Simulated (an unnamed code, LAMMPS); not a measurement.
**Glassy 71GeO2-14Al2O3-14SrO (mol %) (66 atoms): from LDA to hybrid functionals**

What does exact exchange change in glassy 71GeO2-14Al2O3-14SrO (mol %) (66 atoms)?

Main program and level: unnamed code; Kohn-Sham DFT, PBE, PAW (set soft_2), plane waves.

## (1) The structure

The cell holds 66 atoms: 15 Ge, 6 Al, 3 Sr and 42 O. Its edges and angles: a = 9.866 Å, b = 9.866 Å, c = 9.866 Å, α = 90.0°, β = 90.0°, γ = 90.0°. 66 atoms (15 Ge, 6 Al, 3 Sr, 42 O) placed at random at 3.73 g/cm³, melted at 4000 K for 10 ps at fixed volume with the Morse and Coulomb pair potential with partial charges (Pedone, Malavasi, Menziani, Cormack and Segre, J. Phys. Chem. B 110, 11780 (2006)). Quenched from 4000 K to 300 K at 20 K/ps and fixed volume, held 10 ps at zero pressure.

Before any run, some limits are plain. The quench rate of 20 K/ps is orders of magnitude faster than experiment, which tends to freeze in extra defects. The starting topology of bonds comes from the classical model, and needn't be the one that DFT or experiment would give. Sampling is at Γ alone, for a cell whose shortest periodic width is 10 Å.

## (2) The classical run that made the cell

A classical potential supplies the starting structure, since it reaches far longer times than DFT.

This step: classical MD, Morse and Coulomb pair potential with partial charges (Pedone, Malavasi, Menziani, Cormack and Segre, J. Phys. Chem. B 110, 11780 (2006)) (LAMMPS 22 Jul 2025 - Update 4).

File in.lmp:

```
# melt-quench of Ge15Al6Sr3O42
units metal
atom_style charge
boundary p p p
region box block 0 9.9127 0 9.9127 0 9.9127
create_box 4 box
mass 1 72.6300   # Ge
mass 2 26.9815   # Al
mass 3 87.6200   # Sr
mass 4 15.9990   # O
create_atoms 1 random 15 566014 NULL overlap 1.5 maxtry 2000
create_atoms 2 random 6 566021 NULL overlap 1.5 maxtry 2000
create_atoms 3 random 3 566028 NULL overlap 1.5 maxtry 2000
create_atoms 4 random 42 566035 NULL overlap 1.5 maxtry 2000
pair_style hybrid/overlay pedone 5.5 coul/long 8.0
pair_coeff * * coul/long
pair_coeff 1 4 pedone 0.158118 2.294230 2.261313 5   # Ge-O
pair_coeff 2 4 pedone 0.361581 1.900442 2.164818 0.9   # Al-O
pair_coeff 3 4 pedone 0.019623 1.886000 3.328330 3   # Sr-O
pair_coeff 4 4 pedone 0.042395 1.379316 3.618701 22   # O-O
set type 1 charge 2.4
set type 2 charge 1.8
set type 3 charge 1.2
set type 4 charge -1.2
kspace_style pppm 1.0e-4
neigh_modify delay 0 every 1 check yes
thermo_style custom step time temp pe press density
thermo_modify norm yes
timestep 0.002
thermo 100
min_style cg
minimize 1e-4 1e-4 200 2000
reset_timestep 0
velocity all create 4000 566015 mom yes dist gaussian
# [... 11 lines left out ...]
fix md all nvt temp 4000 300 0.2
run 92500 post no
unfix md
thermo 1666
fix md all npt temp 300 300 0.2 iso 0 0 2
run 5000 post no
unfix md
write_dump all custom glass.dump id type xs ys zs modify sort id
```

Run with:

```
$ lmp -in in.lmp -log none -nocite
```

Numbers of over 12 decimals in the logs are rounded to 6 here.

Output:

```text
LAMMPS (22 Jul 2025 - Update 4)
Created orthogonal box = (0 0 0) to (9.9127 9.9127 9.9127)
Created 15 atoms
Created 6 atoms
Created 3 atoms
Created 42 atoms
PPPM initialization ...
  G vector (1/distance) = 0.37428724
  grid = 10 10 10
  estimated relative force accuracy = 8.5837223e-05
   Step          Time           Temp          PotEng         Press         Density
         0   0              0             -2.4171886      657092.99      3.7269582
        74   0.148          0             -14.740366     -13588.096      3.7269582
Minimization stats:
  Stopping criterion = energy tolerance
  Energy initial, next-to-last, final =
     -2.41718856375999  -14.7391161923447  -14.7403663024409
  Force two-norm initial, final = 241.64884 2.1336162
  Iterations, force evaluations = 74 90
   Step          Time           Temp          PotEng         Press         Density
         0   0              4000          -14.740366      23265.612      3.7269582
       500   1              1923.917      -14.613135      7481.3617      3.7269582
      1000   2              2242.719      -14.625457      43330.019      3.7269582
   Step          Time           Temp          PotEng         Press         Density
      1000   2              2242.719      -14.625457      43330.019      3.7269582
      1666   3.332          4708.1976     -14.27514       10998.662      3.7269582
      2499   4.998          4071.6223     -14.336773      44839.335      3.7269582
      3332   6.664          3648.9965     -14.305744      15920.739      3.7269582
      4165   8.33           4867.1271     -14.206928      19366.617      3.7269582
      4998   9.996          3507.9765     -14.34211       20139.68       3.7269582
      5831   11.662         4143.4384     -14.268788      19108.215      3.7269582
[... 1 line left out ...]
   Step          Time           Temp          PotEng         Press         Density
[... 12 lines left out ...]
   Step          Time           Temp          PotEng         Press         Density
[... 1 line left out ...]
     99960   199.92         262.73644     -14.925534      3854.5698      3.7760803
    101626   203.252        304.4726      -14.918697     -7473.6872      3.6996837
    103292   206.584        234.45357     -14.930098      3465.5771      3.7507814
    103500   207            311.14687     -14.924683     -1410.7166      3.7801205
```

## (3) Plane-wave single point

The first run fixes the reference, at a cutoff of 420 eV.

File input.yaml:

```yaml
crystal:
  lattice:
    - [9.86601, 0.0, 0.0]
    - [0.0, 9.86601, 0.0]
    - [0.0, 0.0, 9.86601]
  atoms:
    - { symbol: Ge, position: [0.76201, 0.53848, 0.52391] }
    - { symbol: Ge, position: [0.06166, 0.76319, 0.74876] }
    - { symbol: Ge, position: [0.80675, 0.84231, 0.40088] }
    - { symbol: Ge, position: [0.90669, 0.04179, 0.66083] }
    - { symbol: Ge, position: [0.73877, 0.11337, 0.22505] }
    - { symbol: Ge, position: [0.9591, 0.53753, 0.02632] }
    - { symbol: Ge, position: [0.37855, 0.06355, 0.53354] }
    - { symbol: Ge, position: [0.36784, 0.60498, 0.9279] }
    - { symbol: Ge, position: [0.39523, 0.86428, 0.24625] }
    - { symbol: Ge, position: [0.68498, 0.48725, 0.86147] }
    - { symbol: Ge, position: [0.67828, 0.14982, 0.87814] }
    - { symbol: Ge, position: [0.04529, 0.2703, 0.22586] }
    - { symbol: Ge, position: [0.51533, 0.3448, 0.39281] }
    - { symbol: Ge, position: [0.15121, 0.38153, 0.78952] }
    - { symbol: Ge, position: [0.34842, 0.54988, 0.27855] }
    - { symbol: Al, position: [0.40264, 0.93269, 0.84017] }
    - { symbol: Al, position: [0.12391, 0.08844, 0.95662] }
    - { symbol: Al, position: [0.09453, 0.732, 0.26301] }
    - { symbol: Al, position: [0.14124, 0.83532, 0.03242] }
    - { symbol: Al, position: [0.11201, 0.24339, 0.52758] }
    - { symbol: Al, position: [0.10759, 0.53641, 0.50096] }
    - { symbol: Sr, position: [0.75214, 0.8282, 0.02098] }
    - { symbol: Sr, position: [0.44455, 0.70133, 0.59604] }
    - { symbol: Sr, position: [0.41178, 0.16516, 0.10339] }
    - { symbol: O, position: [0.53009, 0.52817, 0.91727] }
    - { symbol: O, position: [0.17881, 0.59964, 0.34191] }
    - { symbol: O, position: [0.93632, 0.52916, 0.50272] }
    - { symbol: O, position: [0.46408, 0.21079, 0.50259] }
    - { symbol: O, position: [0.79106, 0.54524, 0.98975] }
    - { symbol: O, position: [0.71984, 0.69803, 0.46516] }
    - { symbol: O, position: [0.25918, 0.97883, 0.95257] }
    - { symbol: O, position: [0.40583, 0.94981, 0.66296] }
    - { symbol: O, position: [0.42835, 0.70673, 0.30398] }
    - { symbol: O, position: [0.49829, 0.92687, 0.12444] }
    - { symbol: O, position: [0.01163, 0.9567, 0.0132] }
    - { symbol: O, position: [0.13951, 0.67522, 0.62247] }
    - { symbol: O, position: [0.21393, 0.10463, 0.53278] }
    - { symbol: O, position: [0.01503, 0.68037, 0.11343] }
    - { symbol: O, position: [0.90248, 0.72778, 0.8096] }
    - { symbol: O, position: [0.32782, 0.59871, 0.10033] }
    - { symbol: O, position: [0.42899, 0.75753, 0.86356] }
    - { symbol: O, position: [0.51342, 0.08106, 0.87394] }
    - { symbol: O, position: [0.02685, 0.46246, 0.8816] }
    - { symbol: O, position: [0.66362, 0.41813, 0.43783] }
    - { symbol: O, position: [0.03982, 0.9344, 0.70508] }
    - { symbol: O, position: [0.40033, 0.97053, 0.38178] }
    - { symbol: O, position: [0.74488, 0.93129, 0.26969] }
    - { symbol: O, position: [0.89643, 0.19064, 0.25296] }
    - { symbol: O, position: [0.14971, 0.1751, 0.12765] }
    - { symbol: O, position: [0.96588, 0.80749, 0.35109] }
    - { symbol: O, position: [0.12518, 0.31365, 0.36626] }
    - { symbol: O, position: [0.69228, 0.52899, 0.68631] }
    - { symbol: O, position: [0.15345, 0.39286, 0.61581] }
    - { symbol: O, position: [0.28574, 0.47091, 0.84701] }
    - { symbol: O, position: [0.40779, 0.49458, 0.45639] }
    - { symbol: O, position: [0.96102, 0.19448, 0.59308] }
    - { symbol: O, position: [0.603, 0.20337, 0.28227] }
    - { symbol: O, position: [0.7932, 0.0648, 0.78908] }
    - { symbol: O, position: [0.1664, 0.72709, 0.89334] }
    - { symbol: O, position: [0.6937, 0.31508, 0.8607] }
    - { symbol: O, position: [0.7223, 0.12202, 0.04844] }
    - { symbol: O, position: [0.13035, 0.22294, 0.84945] }
    - { symbol: O, position: [0.00212, 0.41189, 0.14144] }
    - { symbol: O, position: [0.8137, 0.95332, 0.53497] }
    - { symbol: O, position: [0.22685, 0.8431, 0.19096] }
    - { symbol: O, position: [0.41986, 0.39219, 0.24634] }
kpoints:
  mp_grid: { grid: [1, 1, 1] }
hamiltonian:
  xc: pbe
scf:
  occupations: { method: fixed }
output:
  forces: true
  stress: true
  populations: true
  dos:
    method: { smearing: { sigma: 0.08 } }
    de: 0.1
    projected: { site_lists: { Al: [Al], Ge: [Ge], O: [O], Sr: [Sr] } }
  eigenvalues: true
  write_density: true
  write_potential: true
  volumetric_format: npy
```

Run with:

```
$ dft run input.yaml --threads 4 --pin off --max-ram 8192MiB --backend cpu --events-out ev --progress --plain --runs-dir out
```

Output:

```text
Engine: dft, x86_64-unknown-linux-gnu
Pseudopotentials: kind: paw
Pseudopotential: Ge, paw, valence charge 14, recommended cutoff 420 eV (normal), Ge.paw
Pseudopotential: Al, paw, valence charge 3, recommended cutoff 420 eV (normal), Al.paw
Pseudopotential: Sr, paw, valence charge 10, recommended cutoff 420 eV (normal), Sr.paw
Pseudopotential: O, paw, valence charge 6, recommended cutoff 420 eV (normal), O.paw
Functional definition: PBE
  parameter kappa = 0.804
  parameter beta = 0.066725
  exchange = pbe_x(kappa = kappa, mu = beta*pi^2/3)
  correlation = pbe_c(beta = beta)
Crystal: 66 atoms, lattice volume = 960.339 Å³
Basis set: ecut = 420 eV, 18805 PW (Γ), exchange–correlation on 144×144×144 points (8 copies of the dense FFT grid, shifted against one another)
Bands: 321, of which v1, the nominal top of the filled ones, is band 255 counted from 1 (254 counted from 0)
Symmetry: 1 space group operations
Space group: P1 (ITA 1), of the structure as read, at distance tolerance 9.9e-5 Å
k-points: 1
Non-local potential: Ge, projectors of the file, l = 0: 2, l = 1: 2, l = 2: 3, l = 3: 1
Non-local potential: Al, projectors of the file, l = 0: 2, l = 1: 2, l = 2: 1
Non-local potential: Sr, projectors of the file, l = 0: 3, l = 1: 2, l = 2: 2
Non-local potential: O, projectors of the file, l = 0: 2, l = 1: 2, l = 2: 1
PAW form: soft (Blöchl's): semilocal exchange-correlation on the pseudo side does not see the compensation charge
PAW one-centre angular grid: Ge, 590 points (default); XC on 64 Gauss nodes
PAW one-centre angular grid: Al, 110 points (default); XC on 64 Gauss nodes
PAW one-centre angular grid: Sr, 110 points (default); XC on 64 Gauss nodes
PAW one-centre angular grid: O, 110 points (default); XC on 64 Gauss nodes
Initial density: superposition of atomic densities (neutral atoms: chi_scale 0, normalization atom), corrected by the library's trained network
Initial wavefunctions: pseudopotential atomic-orbital guess
Functional: x = pbe(κ = 0.804, μ = 0.219515), c = pbe(β = 0.066725)
SCF iter   1: F=—  HF=-102133.381758 eV  |F-HF|=—  |Δ(HF+E_count)|=         —  Δρ=2.74e-3  dr2=9.47e-2  ethr=1.77e-3  ⟨swp⟩=5.0  Hψ=1172  notcnv=0  defer=64
preconditioner: auto → Resta (q_TF=auto, 2.455 Å⁻¹)  ε∞=2.9  [insulator: Δε(μ)=1.633 eV  Ē_g=19.619 eV  n_scr=250 (ndim 8)  ℏωp=26.9 eV  f_vac=0.190  ε∞_Penn≈2.9]
SCF iter   2: F=—  HF=-102133.385654 eV  |F-HF|=—  |Δ(HF+E_count)|=   3.90e-3  Δρ=1.68e-3  dr2=2.11e-2  ethr=1.86e-5  ⟨swp⟩=2.0  Hψ=499  notcnv=0  defer=64
SCF iter   3: F=—  HF=-102133.385947 eV  |F-HF|=—  |Δ(HF+E_count)|=   2.93e-4  Δρ=7.00e-4  dr2=6.99e-3  ethr=4.14e-6  ⟨swp⟩=2.0  Hψ=406  notcnv=0  defer=64
SCF iter   4: F=—  HF=-102133.386176 eV  |F-HF|=—  |Δ(HF+E_count)|=   2.29e-4  Δρ=2.42e-4  dr2=5.69e-4  ethr=1.37e-6  ⟨swp⟩=2.0  Hψ=402  notcnv=0  defer=64
SCF iter   5: F=—  HF=-102133.386218 eV  |F-HF|=—  |Δ(HF+E_count)|=   4.23e-5  Δρ=1.20e-4  dr2=1.37e-4  ethr=1.12e-7  ⟨swp⟩=2.0  Hψ=423  notcnv=0  defer=63
SCF iter   6: F=—  HF=-102133.386282 eV  |F-HF|=—  |Δ(HF+E_count)|=   6.38e-5  Δρ=3.70e-5  dr2=1.45e-5  ethr=2.68e-8  ⟨swp⟩=2.0  Hψ=423  notcnv=0  defer=59
SCF iter   7: F=—  HF=-102133.387278 eV  |F-HF|=—  |Δ(HF+E_count)|=   9.96e-4  Δρ=1.85e-5  dr2=3.09e-6  ethr=2.84e-9  ⟨swp⟩=2.0  Hψ=576  notcnv=0  defer=59
SCF iter   8: F=—  HF=-102133.387280 eV  |F-HF|=—  |Δ(HF+E_count)|=   1.70e-6  Δρ=8.00e-6  dr2=5.93e-7  ethr=6.07e-10  ⟨swp⟩=2.0  Hψ=421  notcnv=0  defer=59
SCF iter   9: F=-102133.387280 eV  HF=-102133.387280 eV  |F-HF|=5.44e-9  |Δ(HF+E_count)|=   3.81e-7  Δρ=2.97e-6  dr2=8.37e-8  ethr=1.96e-11  ⟨swp⟩=18.0  Hψ=3121  notcnv=0
SCF 1 converged in 9 iterations: F = -102133.387280 eV  dr2 = 8.37e-8
  greatest PAW one-centre occupation: 0.999 electrons in one spin orbital (limit 2), on the Ge atom at site 14 (counted from 0), in its partial waves of l = 2
SCF converged after 9 iterations
Free energy (F): -102133.387280 eV
Harris-Foulkes:  -102133.387280 eV  (|F-HF|=5.44e-9)
Internal energy: -102133.387280 eV  (E = F + TS)
E sigma→0 (E₀):  -102133.387280 eV
Fermi energy:    5.403469 eV
--- Per-component energies (eV) ---
  E_band       = -4137.184185
  E_kinetic    = 9987.132287
  E_local      = -68779.756472  (includes V_loc(G=0)·N_el)
  E_nonlocal   = 9094.315619
  E_hartree    = 28836.187773
  E_xc         = -4980.407751
  E_vxc        = -5574.066671  (∫ρ·V_xc dr)
  E_paw        = -47957.186898  (= ΣΔE_a)
  E_vpaw       = -6537.290190  (= ΣTr[D̂ρ^β])
  E_aug_tail   = 0.110671  (compensation charges beyond the density's cutoff)
  E_ewald      = -28333.782510
  E_smearing   = -0.000000  (= −TS)
  E_closure    = 0.000000  (closes the sum)
  Σ components = -102133.387280   (vs F -102133.387280, Δ=0.00e0)
--- Forces (eV/Å), atoms counted from 1 ---
  atom   1  Ge     1.51914818    -1.41029104    -0.13749111
  atom   2  Ge    -2.30142717    -0.44572149     1.39750617
  atom   3  Ge     1.19358299    -0.65101828     3.09920513
  atom   4  Ge     1.25788667    -0.77386228    -2.33597651
  atom   5  Ge     1.38094075     0.45393011     0.50533491
  atom   6  Ge     2.80109305    -1.86223562    -1.28572446
  atom   7  Ge    -0.35110005     0.15296627    -1.37152912
  atom   8  Ge    -1.16711586    -0.46125652     1.11750976
  atom   9  Ge     0.91144258     0.42827365    -1.06068422
  atom  10  Ge     0.80817792     0.13531610    -1.78121946
  atom  11  Ge    -1.92315115    -1.18185872     1.34970905
  atom  12  Ge    -0.35439639    -0.93040572    -2.09647955
  atom  13  Ge    -1.30292028    -0.82802504     0.95354067
  atom  14  Ge    -1.13977617     0.94610115     2.19208496
[...]
atom  65  O     -2.90287911    -0.63464065     0.36077587
  atom  66  O      0.45759444    -2.47368516    -2.89963252
  max |Σ_I F_I| component: 7.78e-5 eV/Å
--- Stress (GPa, compression-positive) ---
        6.899245      -1.383693       1.455947
       -1.383699       6.751663       0.165594
        1.455948       0.165604       6.912671
  P = ⅓ Tr σ = 6.8545 GPa (68.545 kbar)
--- Band table (eV) ---
  k-point 0: bands = ["-29.6568", "-29.4424", "-28.6406", "-20.3382", [... 305 levels ...], "13.4071", "13.4990", "13.5931", "13.6170", "13.6759", "13.7137", "13.7973", "13.8722", "13.9198", "14.0236", "14.0663", "14.1267"]
--- Löwdin populations: 66 sites ---
  site symbol       q [e]
     0     Ge     12.3790
     1     Ge     12.4585
     2     Ge     12.3756
[...]
65      O      6.7914
  spilling = 0.006283 (of n_electrons = 510.000000)
```

The job ended after 4 s (4 threads of AMD EPYC 9R45, shared host; peak memory 1.3 GiB; 14 s of CPU time).

Numbers from this run:

* free energy: -102133.3873 eV
* free energy per atom: -1547.4756 eV/atom
* SCF cycles: 9
* pressure: 6.855 GPa
* r.m.s. force component: 1.228 eV/Å
* longest force: 3.839 eV/Å
* Fermi energy: 5.403 eV
* gap (highest filled to lowest empty level): 1.396 eV
* spilling of the projection: 0.006283

The r.m.s. force component of 1.2 eV/Å and the pressure of 6.9 GPa set the scale for the differences below.

(Continued in part 2 of 3.)

[Logs are printed without paths, hosts, clocks, repeated set-up lines and the standing remarks that a program may print on its own settings, such as how far it seeks lower states.]

[Hosts, paths, dates, database ids (printed as entryN), source tags and the programs' standing remarks are cut or masked in the printed files.]
